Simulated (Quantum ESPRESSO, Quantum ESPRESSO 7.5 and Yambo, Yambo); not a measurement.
# Excitons of CaS (Oldhamite): kernels and approximations

Aim: the absorption spectrum of CaS (Oldhamite) with electron-hole interaction, and what each part of the kernel does.

Program: Quantum ESPRESSO 7.5 and Yambo 5.3.0. Level of theory: PBE and many-body steps on it, plane waves. Results are calculated unless marked as measured.

The database entry behind the starting cell differs from later determinations by our own check (0.1 to 0.3 % short, probably kX units), so it need not match the best structure at ambient conditions.

### Step 1. Starting point

It takes space group Fm-3m (No. 225, cubic). Conventional cell: a = 5.686 Å, b = 5.686 Å, c = 5.686 Å, α = 90.00°, β = 90.00°, γ = 90.00°. Nearest to Ca lie 6 S at 2.84 Å. Nearest to S lie 6 Ca at 2.84 Å. Farther neighbours and most contacts between anions are not listed.

The cell and positions come from the Crystallography Open Database and are kept as given unless a step says otherwise.

### Step 2. Empty states on the mesh, 4×4×4 mesh, 112 bands

This step: Quantum ESPRESSO 7.5; DFT, PBE, plane waves, norm-conserving pseudopotentials.

The sums over transitions need many empty states on a uniform mesh; this step solves for them.

The input, pw.in:

```
&control
  calculation = 'nscf'
  prefix = 'x'
  outdir = 'o'
  pseudo_dir = 'pseudo'
/
&system
  ibrav = 0
  nat = 2
  ntyp = 2
  ecutwfc = 56.0
  nbnd = 112
  force_symmorphic = .true.
/
&electrons
  conv_thr = 1e-9
  electron_maxstep = 80
  diago_full_acc = .true.
  diago_thr_init = 5e-6
/
ATOMIC_SPECIES
  Ca 40.078 Ca.upf
  S 32.06 S.upf
CELL_PARAMETERS angstrom
  -0.0000000000 2.8430000000 2.8430000000
  2.8430000000 -0.0000000000 2.8430000000
  2.8430000000 2.8430000000 -0.0000000000
ATOMIC_POSITIONS crystal
  Ca 0.0000000000 0.0000000000 0.0000000000
  S 0.5000000000 0.5000000000 0.5000000000
K_POINTS automatic
  4 4 4 0 0 0
```

Started as:

```bash
> OMP_NUM_THREADS=1 mpirun -n 4 pw.x -nk 4 -in pw.in > pw.out
```

What it wrote:

```text
Program PWSCF v.7.5 starts

     This program is part of the open-source Quantum ESPRESSO suite
     for quantum simulation of materials; please cite
         "P. Giannozzi et al., J. Phys.:Condens. Matter 21 395502 (2009);
         "P. Giannozzi et al., J. Phys.:Condens. Matter 29 465901 (2017);
         "P. Giannozzi et al., J. Chem. Phys. 152 154105 (2020);
     in publications or presentations arising from this work. More details at

     Atomic positions and unit cell read from directory:
     o/x.save/

     Message from routine setup:
[...]
k =-0.3536-0.3536 0.3536 (  2186 PWs)   bands (ev):

[...]
86.8095  88.4221  88.4221  88.7445  89.1164  93.6849  93.8713  93.8713
    93.9654  93.9654  94.1131  94.3312  94.4615  95.2295  95.2295  95.8371

          k = 0.3536 0.0000 0.0000 (  2181 PWs)   bands (ev):

     [... further k-points ...]

     highest occupied, lowest unoccupied level (ev):     6.0894    8.4427

     XML data file, pseudopotentials, collected wavefunctions

=------------------------------------------------------------------------------=
   JOB DONE.
=------------------------------------------------------------------------------=
```

It took 4.6 s on 4 MPI ranks of Arm Neoverse V2, shared host; peak memory 0.27 GiB.

Numbers from this step:

- gap: 2.353 eV
- k of the valence top: 0, 0, 0
- k of the conduction bottom: 0, -0.5, -0.5
- least direct gap: 3.162 eV
- k points computed: 8
- lowest point of the top converged band, above the valence top: 85.8463 eV

On this mesh the gap is 2.353 eV.

The density comes from a self-consistent run that is not shown.

### Step 3. Conversion and set-up

This step: Yambo 5.3.0; conversion and set-up on PBE, plane waves, norm-conserving pseudopotentials.

The states are converted to the many-body program's format and the q mesh is built.

Started as:

```bash
> (cd o/x.save; p2y > p2y.log; mv SAVE ../..); yambo > setup.log
```

What it wrote:

```text
 Yambo, version 5.3.0

 [02] CORE Variables Setup
 =========================

  [02.01] Unit cells
  ==================

  Cell kind             :  FCC
  Atoms in the cell     :  Ca  S
  number of Ca atoms    :  1
  number of S  atoms    :  1

  List of atomic masses
  Mass of Ca    :  40.07800
  Mass of S     :  32.06000

  List of atomic coordinates    : [cc]
  Ca1       :  0.000000  0.000000  0.000000  order 1
  S1       :  5.372491  5.372491  5.372491  order 2

  Alat factors          :  5.372491  5.372491  5.372491 [a.u.]
  Direct lattice volume :  310.1396 [a.u.]
[...]
==========================================

 IBZ Q-points                                      :   8
 BZ  Q-points                                      :   64

 K/Q-points units:
 rlu = crystal or reduced units; cc = cartesian coordinates; iku = interal k-units

 Q [1]          [rlu]:  0.000000  0.000000  0.000000
 Q [2]          [rlu]: -0.43180E-17 -0.43180E-17  0.25000
 Q [3]          [rlu]:  0.86360E-17  0.86360E-17 -0.50000
[...]
Q [7]          [rlu]:  0.16936E-16 -0.50000     -0.50000
 Q [8]          [rlu]:  0.250000 -0.500000 -0.250000

  [03.01] X indexes
  =================

   [03.01.01] Sigma indexes
   ========================

 [06] Game Over & Game summary
```

### Step 4. Screening and self-energy, 4×4×4 mesh, 112 bands, screening to 163.3 eV

Now the one-shot GW correction: screening in the RPA, then the self-energy of the levels asked for.

This step: G0W0 on PBE, plane waves, norm-conserving pseudopotentials.

The input, gw1.in:

```
HF_and_locXC
gw0
dyson
ppa
em1d
rim_cut
RandQpts= 1000000
RandGvec= 1 RL
EXXRLvcs= 56 Ry
VXCRLvcs= 224 Ry
Chimod= "HARTREE"
% BndsRnXp
 1 | 112 |
%
NGsBlkXp= 12 Ry
% LongDrXp
 1 | 1 | 1 |
%
% GbndRnge
 1 | 112 |
%
DysSolver= "n"
ExtendOut
PPAPntXp= 27.21138 eV
% QPkrange
 1 | 1 | 7 | 10 |
 7 | 7 | 7 | 10 |
%
```

Started as:

```bash
> OMP_NUM_THREADS=1 mpirun -n 4 yambo -F gw1.in -J gw1 -C gw1 > gw1.log
```

What it wrote:

```text
 Yambo, version 5.3.0

 [02] CORE Variables Setup
 =========================

  [... cell, symmetries and grids as in the set-up ...]

  [02.05] Energies & Occupations
  ==============================

  [X] === General ===
  [X] Electronic Temperature                        :  0.000000  0.000000 [eV K]
  [X] Bosonic    Temperature                        :  0.000000  0.000000 [eV K]
  [X] Finite Temperature mode                       : no
  [X] El. density                                   :  0.34814E+24 [cm-3]
[...]
QP @ state[ 1 ] b range                          :   7  10
   QP @ state[ 2 ] K range                          :   7   7
   QP @ state[ 2 ] b range                          :   7  10
   GF energies kind                                 : Perdew, Burke & Ernzerhof(X)+Perdew, Burke & Ernzerhof(C)
   GF WF`s kind                                     : Perdew, Burke & Ernzerhof(X)+Perdew, Burke & Ernzerhof(C)
   Xs energies kind                                 : Perdew, Burke & Ernzerhof(X)+Perdew, Burke & Ernzerhof(C)
   Xs WF`s kind                                     : Perdew, Burke & Ernzerhof(X)+Perdew, Burke & Ernzerhof(C)

 [11] Game Over & Game summary
```

This step gave:

| Item | Value |
| --- | --- |
| G0W0 gap on the points computed | 4.235 eV |
| starting gap on the mesh | 2.353 eV |
| k of the valence top | 0, 0, 0 |
| k of the conduction bottom | 0, -0.5, -0.5 |
| least direct G0W0 gap on the computed points | 5.142 eV |

The gap on the mesh goes from 2.35 eV to 4.23 eV, a correction of +1.88 eV.

The gap opens by 1.881 eV; the next steps shift the empty bands rigidly by 1.979 eV, the correction at the start's least direct gap.

### Step 5. Empty states on the mesh, 4×4×4 mesh, 18 bands

This step: Quantum ESPRESSO 7.5; DFT, PBE, plane waves, norm-conserving pseudopotentials.

pw.in: that of step 2 with these lines changed.

```diff
@@ -11,3 +11,3 @@
   ecutwfc = 56.0
-  nbnd = 112
+  nbnd = 18
   force_symmorphic = .true.
```

Started as:

```bash
> OMP_NUM_THREADS=1 mpirun -n 4 pw.x -nk 4 -in pw.in > pw.out
```

What it wrote:

```text
[banner, memory and clock lines left out]
Program PWSCF v.7.5 starts

     Atomic positions and unit cell read from directory:
     o/x.save/

     Message from routine setup:
     using ibrav=0 with symmetry is DISCOURAGED, use correct ibrav instead

     G-vector sticks info

     bravais-lattice index     =            0
     lattice parameter (alat)  =       7.5979  a.u.
     unit-cell volume          =     310.1396 (a.u.)^3
     number of atoms/cell      =            2
     number of atomic types    =            2
     number of electrons       =        16.00
[...]
k = 0.1768 0.1768-0.1768 (  2190 PWs)   bands (ev):

   -33.1199 -14.1850 -14.1056 -14.1056  -4.8629   4.2621   5.4189   5.4189
    10.3783  11.0608  11.0608  12.2708  12.2708  12.3794  16.4597  17.4968
    17.4968  19.9313

          k =-0.3536-0.3536 0.3536 (  2186 PWs)   bands (ev):

   -33.1140 -14.2678 -14.1122 -14.1122  -4.4310   2.9882   4.9292   4.9292
    11.3145  12.1619  12.2930  12.2930  14.2534  14.2534  14.9176  14.9176
    17.3275  19.4281

          k = 0.3536 0.0000 0.0000 (  2181 PWs)   bands (ev):

     [... further k-points ...]

     highest occupied, lowest unoccupied level (ev):     6.0894    8.4427

     XML data file, pseudopotentials, collected wavefunctions
```

The job ended after 1.4 s (4 MPI ranks; peak memory 0.05 GiB).

This step gave:

- gap: 2.353 eV
- k of the valence top: 0, 0, 0
- k of the conduction bottom: 0, -0.5, -0.5
- least direct gap: 3.162 eV
- k points computed: 8
- lowest point of the top converged band, above the valence top: 11.58 eV

On this mesh the gap is 2.353 eV.

### Step 6. Conversion and set-up

This step: Yambo 5.3.0; conversion and set-up on PBE, plane waves, norm-conserving pseudopotentials.

Started as:

```bash
> (cd o/x.save; p2y > p2y.log; mv SAVE ../..); yambo > setup.log
```

What it wrote:

```text
 Yambo, version 5.3.0

 [02] CORE Variables Setup
 =========================

  [02.01] Unit cells
  ==================

  Cell kind             :  FCC
  Atoms in the cell     :  Ca  S
  number of Ca atoms    :  1
  number of S  atoms    :  1

  List of atomic masses
  Mass of Ca    :  40.07800
  Mass of S     :  32.06000

  List of atomic coordinates    : [cc]
  Ca1       :  0.000000  0.000000  0.000000  order 1
  S1       :  5.372491  5.372491  5.372491  order 2

  Alat factors          :  5.372491  5.372491  5.372491 [a.u.]
  Direct lattice volume :  310.1396 [a.u.]
[...]
==========================================

 IBZ Q-points                                      :   8
 BZ  Q-points                                      :   64

 K/Q-points units:
 rlu = crystal or reduced units; cc = cartesian coordinates; iku = interal k-units

 Q [1]          [rlu]:  0.000000  0.000000  0.000000
 Q [2]          [rlu]: -0.43180E-17 -0.43180E-17  0.25000
 Q [3]          [rlu]:  0.86360E-17  0.86360E-17 -0.50000
[...]
Q [7]          [rlu]:  0.16936E-16 -0.50000     -0.50000
 Q [8]          [rlu]:  0.250000 -0.500000 -0.250000

  [03.01] X indexes
  =================

   [03.01.01] Sigma indexes
   ========================

 [06] Game Over & Game summary
```

[end of part 1 of 5]

[Paths, hosts, dates, memory and timing lines, banners, echoed tables and standing remarks are left out of the program output.]

[Logs are printed without paths, hosts, clocks, repeated set-up lines and the standing remarks that a program may print on its own settings, such as how far it seeks lower states.]

[Runs of the session that timed out or met a known fault of the program may be left out.]

[Hosts, paths, dates, database ids (printed as entryN), source tags and the programs' standing remarks are cut or masked in the printed files.]
